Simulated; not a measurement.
# A breaking trace: apex to apex contact, between Au (111) faces with pyramids, part 3 of 6

Wanted: the geometry, energy and conductance at each step of a pull.

The experiment to be reproduced. At 4.2 K the conductance histogram of gold contacts is dominated by one sharp peak at 1 G0 (Thijssen et al., Phys. Rev. Lett. (2006), arXiv:cond-mat/0509376).

DFT PBE, plane waves, PAW; relaxation of a junction, electrodes held but for their tips (the session's first sound run).

So far, conductance of the junction (G₀): step 3 (the open system, displacement -1 Å) 1.09.

### 5. The open system, displacement -0.7 Å

This step: DFT PBE, plane waves, PAW; transmission of a junction between electrodes.

The transmission is computed for this geometry in the same way.

input.yaml reads:

```yaml
crystal:
  lattice:
    - [8.8246926292, 0.0, 0.0]
    - [4.4123463146, 7.6424079975, 0.0]
    - [0.0, 0.0, 23.2271530704]
  atoms:
    - { symbol: Au, position: [0.722222222, 0.722222222, 2.0e-10] }
    - { symbol: Au, position: [0.722222222, 0.055555556, 2.0e-10] }
    - { symbol: Au, position: [0.722222222, 0.388888889, 2.0e-10] }
    - { symbol: Au, position: [0.055555556, 0.722222222, 2.0e-10] }
    - { symbol: Au, position: [0.0555555557, 0.0555555557, 2.0e-10] }
    - { symbol: Au, position: [0.0555555557, 0.3888888887, 2.0e-10] }
    - { symbol: Au, position: [0.388888889, 0.722222222, 2.0e-10] }
    - { symbol: Au, position: [0.3888888887, 0.0555555557, 2.0e-10] }
    - { symbol: Au, position: [0.388888889, 0.388888889, 2.0e-10] }
    - { symbol: Au, position: [0.8333333333, 0.8333333333, 0.1034038527] }
    - { symbol: Au, position: [0.833333333, 0.166666667, 0.1034038527] }
    - { symbol: Au, position: [0.833333333, 0.5, 0.1034038527] }
    - { symbol: Au, position: [0.166666667, 0.833333333, 0.1034038527] }
    - { symbol: Au, position: [0.1666666667, 0.1666666667, 0.1034038527] }
    - { symbol: Au, position: [0.166666667, 0.5, 0.1034038527] }
    - { symbol: Au, position: [0.5, 0.833333333, 0.1034038527] }
    - { symbol: Au, position: [0.5, 0.166666667, 0.1034038527] }
    - { symbol: Au, position: [0.5, 0.5, 0.1034038527] }
    - { symbol: Au, position: [0.9444444443, 0.9444444443, 0.2068077052] }
    - { symbol: Au, position: [0.944444444, 0.277777778, 0.2068077052] }
    - { symbol: Au, position: [0.9444444443, 0.6111111113, 0.2068077052] }
    - { symbol: Au, position: [0.277777778, 0.944444444, 0.2068077052] }
    - { symbol: Au, position: [0.277777778, 0.277777778, 0.2068077052] }
    - { symbol: Au, position: [0.277777778, 0.611111111, 0.2068077052] }
    - { symbol: Au, position: [0.6111111113, 0.9444444443, 0.2068077052] }
    - { symbol: Au, position: [0.611111111, 0.277777778, 0.2068077052] }
    - { symbol: Au, position: [0.611111111, 0.611111111, 0.2068077052] }
    - { symbol: Au, position: [0.3877559698, 0.3877559698, 0.3017395616] }
    - { symbol: Au, position: [0.7244880604, 0.3877559698, 0.3017395616] }
    - { symbol: Au, position: [0.3877559698, 0.7244880604, 0.3017395616] }
    - { symbol: Au, position: [0.5, 0.5, 0.3925290581] }
    - { symbol: Au, position: [0.5, 0.5, 0.5040670893] }
    - { symbol: Au, position: [0.6122440302, 0.6122440302, 0.5948565857] }
    - { symbol: Au, position: [0.2755119396, 0.6122440302, 0.5948565857] }
    - { symbol: Au, position: [0.6122440302, 0.2755119396, 0.5948565857] }
    - { symbol: Au, position: [0.388888889, 0.388888889, 0.6897884422] }
    - { symbol: Au, position: [0.388888889, 0.722222222, 0.6897884422] }
    - { symbol: Au, position: [0.3888888887, 0.0555555557, 0.6897884422] }
    - { symbol: Au, position: [0.722222222, 0.388888889, 0.6897884422] }
    - { symbol: Au, position: [0.722222222, 0.722222222, 0.6897884422] }
    - { symbol: Au, position: [0.722222222, 0.055555556, 0.6897884422] }
    - { symbol: Au, position: [0.0555555557, 0.3888888887, 0.6897884422] }
    - { symbol: Au, position: [0.055555556, 0.722222222, 0.6897884422] }
    - { symbol: Au, position: [0.0555555557, 0.0555555557, 0.6897884422] }
    - { symbol: Au, position: [0.5, 0.5, 0.7931922947] }
    - { symbol: Au, position: [0.5, 0.833333333, 0.7931922947] }
    - { symbol: Au, position: [0.5, 0.166666667, 0.7931922947] }
    - { symbol: Au, position: [0.833333333, 0.5, 0.7931922947] }
    - { symbol: Au, position: [0.8333333333, 0.8333333333, 0.7931922947] }
    - { symbol: Au, position: [0.833333333, 0.166666667, 0.7931922947] }
    - { symbol: Au, position: [0.166666667, 0.5, 0.7931922947] }
    - { symbol: Au, position: [0.166666667, 0.833333333, 0.7931922947] }
    - { symbol: Au, position: [0.1666666667, 0.1666666667, 0.7931922947] }
    - { symbol: Au, position: [0.611111111, 0.611111111, 0.8965961472] }
    - { symbol: Au, position: [0.6111111113, 0.9444444443, 0.8965961472] }
    - { symbol: Au, position: [0.611111111, 0.277777778, 0.8965961472] }
    - { symbol: Au, position: [0.9444444443, 0.6111111113, 0.8965961472] }
    - { symbol: Au, position: [0.9444444443, 0.9444444443, 0.8965961472] }
    - { symbol: Au, position: [0.944444444, 0.277777778, 0.8965961472] }
    - { symbol: Au, position: [0.277777778, 0.611111111, 0.8965961472] }
    - { symbol: Au, position: [0.277777778, 0.944444444, 0.8965961472] }
    - { symbol: Au, position: [0.277777778, 0.277777778, 0.8965961472] }
kpoints:
  mp_grid: { grid: [4, 4, 1] }
scf:
  occupations: { method: fermi_dirac, width: 0.1 }
hamiltonian:
  xc: pbe
output:
  transmission:
    leads: [[53, 0]]
    e_range: [-0.28, 0.28]
    de: 0.035
    kmesh: [4, 4]
  write_potential: true
  write_density: true
  volumetric_format: npy
```

Started as:

```console
$ dft run input.yaml --threads 8 --pin off --max-ram 20480MiB --backend cpu --events-out ev --progress --plain --runs-dir out
```

Numbers of over 12 decimals in the logs are rounded to 6 here.

Log:

```text
[...]
Crystal: 62 atoms, lattice volume = 1566.483 Å³
Basis set: ecut = 420 eV, 30587 PW (Γ)
Bands: 707, of which v1, the nominal top of the filled ones, is band 589 counted from 1 (588 counted from 0)
Symmetry: 12 space group operations
[...]
k-points: 4 of 16
[...]
SCF iter   1: F=—  HF=-815249.637799 eV  |F-HF|=—  |Δ(HF+E_count)|=         —  Δρ=3.96e-3  dr2=8.42e0  ethr=1.77e-3  ⟨swp⟩=6.0  Hψ=10632  notcnv=0  defer=168
[...]
SCF iter   8: F=-815249.389553 eV  HF=-815249.389553 eV  |F-HF|=1.23e-8  |Δ(HF+E_count)|=  1.16e-10  Δρ=1.61e-6  dr2=5.03e-8  ethr=8.49e-12  ⟨swp⟩=14.2  Hψ=13309  notcnv=0
SCF 1 converged in 8 iterations: F = -815249.389553 eV  dr2 = 5.03e-8
[...]
transmission: 16 of 144 steps passed
transmission: 31 of 144 steps passed
[...]
transmission: 144 of 144 steps passed
[...]
SCF converged after 8 iterations
Free energy (F): -815249.389553 eV
[...]
Internal energy: -815248.636163 eV  (E = F + TS)
E sigma→0 (E₀):  -815249.012858 eV
Entropy (-TS):   -0.753390 eV (-12.151 meV/atom)
Fermi energy:    12.107433 eV
[...]
--- Band table (eV) ---
  k-point 0: bands = [... 585 lower, 11.2165, 11.2226, 11.2226, 11.2760, 11.3723, 11.6359, 12.1189, 12.1189, ... 114 higher]
  k-point 1: bands = [... 585 lower, 11.3303, 11.4864, 11.6482, 11.6962, 11.8699, 11.9660, 12.1511, 12.2877, ... 114 higher]
  k-point 2: bands = [... 585 lower, 12.0877, 12.0884, 12.1263, 12.1303, 12.2010, 12.2624, 12.4365, 12.5183, ... 114 higher]
  k-point 3: bands = [... 585 lower, 11.9078, 12.0826, 12.1542, 12.1680, 12.2781, 12.3075, 12.5480, 12.5907, ... 114 higher]
--- Transmission ---
  basis      : 595 plane waves across, 36 finite elements along
  points     : 4, standing for a mesh of 4 x 4
[...]
filled         : 1.7 meV over the level at which it is neutral
    channels       : 7.687500e0 a spin
[...]
junction   : crystal 0 to crystal 0, -0.50 to 20.32 Å
    transmission   : 1.036770e0 a spin
[...]
resistance     : 7.2782e-3 Ω µm² beyond half of each lead's own
```

The job ended after 16 min (8 threads of Arm Neoverse V2, shared host; peak memory 13 GiB).

This step gave:

- energy at zero smearing: -815249.0129 eV
- transmission at the energy nearest the Fermi level, one spin: 1.037
- step of the lead's Hamiltonian: 32.5 meV
- conductance of the junction: 1.035 G₀

The transmission, one spin by energy, zero at the Fermi level:

```csv
energy (eV),"transmission, one spin"
-0.280,1.04
-0.245,1.05
-0.210,1.05
-0.175,1.05
-0.140,1.05
-0.105,1.05
-0.070,1.04
-0.035,1.04
0.000,1.04
0.035,1.03
0.070,1.02
0.105,1.01
0.140,0.994
0.175,0.959
0.210,0.811
0.245,0.986
0.280,1.09
```

The conductance is 1.03 G₀. The conductance is 0.95 times that of the last run that gave one. The lead's Hamiltonian steps by 32.5 meV, which the program calls too much for a lead. The largest term of the program's error estimate is 12 %, from band edges of the leads and from resonances.

### 6. Relaxation of the scattering region, displacement -0.4 Å

This step: DFT PBE, plane waves, PAW; relaxation of a junction, electrodes held but for their tips.

The electrodes are moved to a displacement of -0.4 Å, starting from the last relaxed geometry, with the added length put in thirds behind each tip atom and into one gap between the tips; the free atoms then relax.

The cell differs from the one that the last finished run ended in (c 23.227 → 23.527 Å).

input.yaml reads:

```yaml
crystal:
  lattice:
    - [8.8246926292, 0.0, 0.0]
    - [4.4123463146, 7.6424079975, 0.0]
    - [0.0, 0.0, 23.5271530704]
  atoms:
    - { symbol: Au, position: [0.722222222, 0.722222222, 0.0] }
    - { symbol: Au, position: [0.722222222, 0.055555556, 0.0] }
    - { symbol: Au, position: [0.722222222, 0.388888889, 0.0] }
    - { symbol: Au, position: [0.055555556, 0.722222222, 0.0] }
    - { symbol: Au, position: [0.055555556, 0.055555556, 0.0] }
    - { symbol: Au, position: [0.055555556, 0.388888889, 0.0] }
    - { symbol: Au, position: [0.388888889, 0.722222222, 0.0] }
    - { symbol: Au, position: [0.388888889, 0.055555556, 0.0] }
    - { symbol: Au, position: [0.388888889, 0.388888889, 0.0] }
    - { symbol: Au, position: [0.833333333, 0.833333333, 0.102085327] }
    - { symbol: Au, position: [0.833333333, 0.166666667, 0.102085327] }
    - { symbol: Au, position: [0.833333333, 0.5, 0.102085327] }
    - { symbol: Au, position: [0.166666667, 0.833333333, 0.102085327] }
    - { symbol: Au, position: [0.166666667, 0.166666667, 0.102085327] }
    - { symbol: Au, position: [0.166666667, 0.5, 0.102085327] }
    - { symbol: Au, position: [0.5, 0.833333333, 0.102085327] }
    - { symbol: Au, position: [0.5, 0.166666667, 0.102085327] }
    - { symbol: Au, position: [0.5, 0.5, 0.102085327] }
    - { symbol: Au, position: [0.944444444, 0.944444444, 0.204170654] }
    - { symbol: Au, position: [0.944444444, 0.277777778, 0.204170654] }
    - { symbol: Au, position: [0.944444444, 0.611111111, 0.204170654] }
    - { symbol: Au, position: [0.277777778, 0.944444444, 0.204170654] }
    - { symbol: Au, position: [0.277777778, 0.277777778, 0.204170654] }
    - { symbol: Au, position: [0.277777778, 0.611111111, 0.204170654] }
    - { symbol: Au, position: [0.611111111, 0.944444444, 0.204170654] }
    - { symbol: Au, position: [0.611111111, 0.277777778, 0.204170654] }
    - { symbol: Au, position: [0.611111111, 0.611111111, 0.204170654] }
    - { symbol: Au, position: [0.38775597, 0.38775597, 0.297892013] }
    - { symbol: Au, position: [0.72448806, 0.38775597, 0.297892013] }
    - { symbol: Au, position: [0.38775597, 0.72448806, 0.297892013] }
    - { symbol: Au, position: [0.5, 0.5, 0.39177424] }
    - { symbol: Au, position: [0.5, 0.5, 0.506140433] }
    - { symbol: Au, position: [0.61224403, 0.61224403, 0.60002266] }
    - { symbol: Au, position: [0.27551194, 0.61224403, 0.60002266] }
    - { symbol: Au, position: [0.61224403, 0.27551194, 0.60002266] }
    - { symbol: Au, position: [0.388888889, 0.388888889, 0.693744019] }
    - { symbol: Au, position: [0.388888889, 0.722222222, 0.693744019] }
    - { symbol: Au, position: [0.388888889, 0.055555556, 0.693744019] }
    - { symbol: Au, position: [0.722222222, 0.388888889, 0.693744019] }
    - { symbol: Au, position: [0.722222222, 0.722222222, 0.693744019] }
    - { symbol: Au, position: [0.722222222, 0.055555556, 0.693744019] }
    - { symbol: Au, position: [0.055555556, 0.388888889, 0.693744019] }
    - { symbol: Au, position: [0.055555556, 0.722222222, 0.693744019] }
    - { symbol: Au, position: [0.055555556, 0.055555556, 0.693744019] }
    - { symbol: Au, position: [0.5, 0.5, 0.795829346] }
    - { symbol: Au, position: [0.5, 0.833333333, 0.795829346] }
    - { symbol: Au, position: [0.5, 0.166666667, 0.795829346] }
    - { symbol: Au, position: [0.833333333, 0.5, 0.795829346] }
    - { symbol: Au, position: [0.833333333, 0.833333333, 0.795829346] }
    - { symbol: Au, position: [0.833333333, 0.166666667, 0.795829346] }
    - { symbol: Au, position: [0.166666667, 0.5, 0.795829346] }
    - { symbol: Au, position: [0.166666667, 0.833333333, 0.795829346] }
    - { symbol: Au, position: [0.166666667, 0.166666667, 0.795829346] }
    - { symbol: Au, position: [0.611111111, 0.611111111, 0.897914673] }
    - { symbol: Au, position: [0.611111111, 0.944444444, 0.897914673] }
    - { symbol: Au, position: [0.611111111, 0.277777778, 0.897914673] }
    - { symbol: Au, position: [0.944444444, 0.611111111, 0.897914673] }
    - { symbol: Au, position: [0.944444444, 0.944444444, 0.897914673] }
    - { symbol: Au, position: [0.944444444, 0.277777778, 0.897914673] }
    - { symbol: Au, position: [0.277777778, 0.611111111, 0.897914673] }
    - { symbol: Au, position: [0.277777778, 0.944444444, 0.897914673] }
    - { symbol: Au, position: [0.277777778, 0.277777778, 0.897914673] }
kpoints:
  mp_grid: { grid: [2, 2, 1] }
scf:
  occupations: { method: fermi_dirac, width: 0.1 }
hamiltonian:
  xc: pbe
relax:
  constraints:
    - { sites: [0, 1, 2, 3, 4, 5, 6, 7, 8, 9, 10, 11, 12, 13, 14, 15, 16, 17, 18, 19, 20, 21, 22, 23, 24, 25, 26, 35, 36, 37, 38, 39, 40, 41, 42, 43, 44, 45, 46, 47, 48, 49, 50, 51, 52, 53, 54, 55, 56, 57, 58, 59, 60, 61] }
  f_tol: 0.06
  max_steps: 35
basis:
  ecutwfc: "350 eV"
```

Log:

```text
[...]
Crystal: 62 atoms, lattice volume = 1586.716 Å³
Basis set: ecut = 350 eV, 23717 PW (Γ), exchange–correlation on 108×108×288 points (8 copies of the dense FFT grid, shifted against one another)
Bands: 707, of which v1, the nominal top of the filled ones, is band 589 counted from 1 (588 counted from 0)
Symmetry: 12 space group operations
[...]
k-points: 2 of 4
[...]
- { symbol: Au, position: [0.055556, 0.055556, 0.0] }
    - { symbol: Au, position: [0.055556, 0.388889, 0.0] }
    - { symbol: Au, position: [0.388889, 0.722222222, 0.0] }
    - { symbol: Au, position: [0.388889, 0.055556, 0.0] }
[...]
- { symbol: Au, position: [0.944444, 0.277777778, 0.897914673] }
    - { symbol: Au, position: [0.277777778, 0.611111, 0.897914673] }
    - { symbol: Au, position: [0.277778, 0.944444, 0.897914673] }
    - { symbol: Au, position: [0.277778, 0.277777778, 0.897914673] }
[key lines of the parts left out:]
SCF converged after 6 iterations
Free energy (F): -815247.367881 eV
Fermi energy:    11.928174 eV
```

Elapsed: 60 s, on 8 threads; peak memory 6 GiB; 7.6 min of CPU time.

The steps of the relaxation:

```csv
step,energy less that of the first step (eV),largest force component (eV/Å)
1,0.0000,0.2281
2,-0.0183,0.1814
3,-0.0373,0.0079
```

Forces are held to the 12 operations that the run works with; a distortion that breaks them can't arise in this run.

The atoms that moved most (Å):

```csv
atom,dx,dy,dz,length
Au28,0.025,0.015,0.029,0.041
Au29,-0.025,0.015,0.029,0.041
Au30,0.000,-0.029,0.029,0.041
Au34,0.025,-0.015,-0.029,0.041
Au33,-0.025,-0.015,-0.029,0.041
Au35,0.000,0.029,-0.029,0.041
Au32,0.000,0.000,-0.017,0.017
Au31,0.000,0.000,0.017,0.017
```

The largest force component on a free atom ends at 0.008 eV/Å, under the limit of 0.06. 

### 7. Transmission, displacement -0.4 Å

This step: DFT PBE, plane waves, PAW; transmission of a junction between electrodes.

The transmission is computed for this geometry in the same way.

input.yaml reads:

```yaml
crystal:
  lattice:
    - [8.8246926292, 0.0, 0.0]
    - [4.4123463146, 7.6424079975, 0.0]
    - [0.0, 0.0, 23.5271530704]
  atoms:
    - { symbol: Au, position: [0.722222222, 0.722222222, 0.0] }
    - { symbol: Au, position: [0.722222222, 0.055555556, 0.0] }
    - { symbol: Au, position: [0.722222222, 0.388888889, 0.0] }
    - { symbol: Au, position: [0.055555556, 0.722222222, 0.0] }
    - { symbol: Au, position: [0.0555555557, 0.0555555557, 0.0] }
    - { symbol: Au, position: [0.0555555557, 0.3888888887, 0.0] }
    - { symbol: Au, position: [0.388888889, 0.722222222, 0.0] }
    - { symbol: Au, position: [0.3888888887, 0.0555555557, 0.0] }
    - { symbol: Au, position: [0.388888889, 0.388888889, 0.0] }
    - { symbol: Au, position: [0.8333333333, 0.8333333333, 0.102085327] }
    - { symbol: Au, position: [0.833333333, 0.166666667, 0.102085327] }
    - { symbol: Au, position: [0.833333333, 0.5, 0.102085327] }
    - { symbol: Au, position: [0.166666667, 0.833333333, 0.102085327] }
    - { symbol: Au, position: [0.1666666667, 0.1666666667, 0.102085327] }
    - { symbol: Au, position: [0.166666667, 0.5, 0.102085327] }
    - { symbol: Au, position: [0.5, 0.833333333, 0.102085327] }
    - { symbol: Au, position: [0.5, 0.166666667, 0.102085327] }
    - { symbol: Au, position: [0.5, 0.5, 0.102085327] }
    - { symbol: Au, position: [0.9444444443, 0.9444444443, 0.204170654] }
    - { symbol: Au, position: [0.944444444, 0.277777778, 0.204170654] }
    - { symbol: Au, position: [0.9444444443, 0.6111111113, 0.204170654] }
    - { symbol: Au, position: [0.277777778, 0.944444444, 0.204170654] }
    - { symbol: Au, position: [0.277777778, 0.277777778, 0.204170654] }
    - { symbol: Au, position: [0.277777778, 0.611111111, 0.204170654] }
    - { symbol: Au, position: [0.6111111113, 0.9444444443, 0.204170654] }
    - { symbol: Au, position: [0.611111111, 0.277777778, 0.204170654] }
    - { symbol: Au, position: [0.611111111, 0.611111111, 0.204170654] }
    - { symbol: Au, position: [0.3896683253, 0.3896683253, 0.2991062522] }
    - { symbol: Au, position: [0.7206633495, 0.3896683253, 0.2991062522] }
    - { symbol: Au, position: [0.3896683253, 0.7206633495, 0.2991062522] }
    - { symbol: Au, position: [0.5, 0.5, 0.3924775988] }
    - { symbol: Au, position: [0.5, 0.5, 0.5054370742] }
    - { symbol: Au, position: [0.6103316747, 0.6103316747, 0.5988084208] }
    - { symbol: Au, position: [0.2793366505, 0.6103316747, 0.5988084208] }
    - { symbol: Au, position: [0.6103316747, 0.2793366505, 0.5988084208] }
    - { symbol: Au, position: [0.388888889, 0.388888889, 0.693744019] }
    - { symbol: Au, position: [0.388888889, 0.722222222, 0.693744019] }
    - { symbol: Au, position: [0.3888888887, 0.0555555557, 0.693744019] }
    - { symbol: Au, position: [0.722222222, 0.388888889, 0.693744019] }
    - { symbol: Au, position: [0.722222222, 0.722222222, 0.693744019] }
    - { symbol: Au, position: [0.722222222, 0.055555556, 0.693744019] }
    - { symbol: Au, position: [0.0555555557, 0.3888888887, 0.693744019] }
    - { symbol: Au, position: [0.055555556, 0.722222222, 0.693744019] }
    - { symbol: Au, position: [0.0555555557, 0.0555555557, 0.693744019] }
    - { symbol: Au, position: [0.5, 0.5, 0.795829346] }
    - { symbol: Au, position: [0.5, 0.833333333, 0.795829346] }
    - { symbol: Au, position: [0.5, 0.166666667, 0.795829346] }
    - { symbol: Au, position: [0.833333333, 0.5, 0.795829346] }
    - { symbol: Au, position: [0.8333333333, 0.8333333333, 0.795829346] }
    - { symbol: Au, position: [0.833333333, 0.166666667, 0.795829346] }
    - { symbol: Au, position: [0.166666667, 0.5, 0.795829346] }
    - { symbol: Au, position: [0.166666667, 0.833333333, 0.795829346] }
    - { symbol: Au, position: [0.1666666667, 0.1666666667, 0.795829346] }
    - { symbol: Au, position: [0.611111111, 0.611111111, 0.897914673] }
    - { symbol: Au, position: [0.6111111113, 0.9444444443, 0.897914673] }
    - { symbol: Au, position: [0.611111111, 0.277777778, 0.897914673] }
    - { symbol: Au, position: [0.9444444443, 0.6111111113, 0.897914673] }
    - { symbol: Au, position: [0.9444444443, 0.9444444443, 0.897914673] }
    - { symbol: Au, position: [0.944444444, 0.277777778, 0.897914673] }
    - { symbol: Au, position: [0.277777778, 0.611111111, 0.897914673] }
    - { symbol: Au, position: [0.277777778, 0.944444444, 0.897914673] }
    - { symbol: Au, position: [0.277777778, 0.277777778, 0.897914673] }
kpoints:
  mp_grid: { grid: [4, 4, 1] }
scf:
  occupations: { method: fermi_dirac, width: 0.1 }
hamiltonian:
  xc: pbe
output:
  transmission:
    leads: [[53, 0]]
    e_range: [-0.28, 0.28]
    de: 0.035
    kmesh: [4, 4]
  write_potential: true
  write_density: true
  volumetric_format: npy
```

Log:

```text
[...]
Crystal: 62 atoms, lattice volume = 1586.716 Å³
Basis set: ecut = 420 eV, 30961 PW (Γ)
Bands: 707, of which v1, the nominal top of the filled ones, is band 589 counted from 1 (588 counted from 0)
Symmetry: 12 space group operations
[...]
k-points: 4 of 16
[...]
--- Transmission ---
  basis      : 595 plane waves across, 37 finite elements along
  points     : 4, standing for a mesh of 4 x 4
[...]
filled         : 2.5 meV over the level at which it is neutral
    channels       : 7.687500e0 a spin
[...]
junction   : crystal 0 to crystal 0, -0.50 to 20.62 Å
    transmission   : 9.942461e-1 a spin
[...]
resistance     : 7.6350e-3 Ω µm² beyond half of each lead's own
[key lines of the parts left out:]
SCF converged after 8 iterations
Free energy (F): -815249.341103 eV
Fermi energy:    11.878928 eV
```

It took 16 min on 8 threads; peak memory 13 GiB.

The conductance is 0.993 G₀. The conductance is 0.96 times that of the last run that gave one. The lead's Hamiltonian steps by 31.7 meV, which the program calls too much for a lead. The largest term of the program's error estimate is 7 %, from the k-mesh.

[end of part 3 of 6]

[Logs are printed without paths, hosts, clocks, repeated set-up lines and the standing remarks that a program may print on its own settings, such as how far it seeks lower states.]

[Hosts, paths, dates, database ids (printed as entryN), source tags and the programs' standing remarks are cut or masked in the printed files.]
